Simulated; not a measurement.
Records of electronic-structure calculations.

```
SrAs2Pt2 (P4/nmm): lattice stability ahead of a resistivity run
1.0
     4.47097    0.00000    0.00000
     0.00000    4.47097    0.00000
     0.00000    0.00000    9.80231
Sr As Pt
2 4 4
Direct
  0.00000 0.50000 0.25177
  0.50000 0.00000 0.74823
  0.00000 0.50000 0.87101
  0.50000 0.00000 0.12899
  0.50000 0.50000 0.50000
  0.00000 0.00000 0.50000
  0.50000 0.50000 0.00000
  0.00000 0.00000 0.00000
  0.00000 0.50000 0.61802
  0.50000 0.00000 0.38198
# method: DFT PBEsol, scalar-relativistic, plane waves, PAW; PAW set soft_1
# program: unnamed code
# settings of one run: cutoff 420 eV, 6×6×2 k-mesh, Methfessel-Paxton occupations, smearing width 0.2 eV, 2×2×1 q-mesh, PAW set soft 1
# cost: 5 runs, 14 min in all on 8 threads of Arm Neoverse V1, shared host (the runs of this entry)
# notes: The program’s warnings: vibrations at or below zero. The q mesh has one point along an axis, so branches along it are rough. No spin–orbit coupling, which matters for Pt.
# phonon run of the rows without a label of their own: PBEsol, q 2×2×1, k 6×6×2
# softest mode on the q mesh: -49.2 cm⁻¹ at q = (0, 0, 0)
# highest frequency, solved or plainly interpolated: 234 cm⁻¹
```

[Logs are printed without paths, hosts, clocks, repeated set-up lines and the standing remarks that a program may print on its own settings, such as how far it seeks lower states.]

[Hosts, paths, dates, database ids (printed as entryN), source tags and the programs' standing remarks are cut or masked in the printed files.]
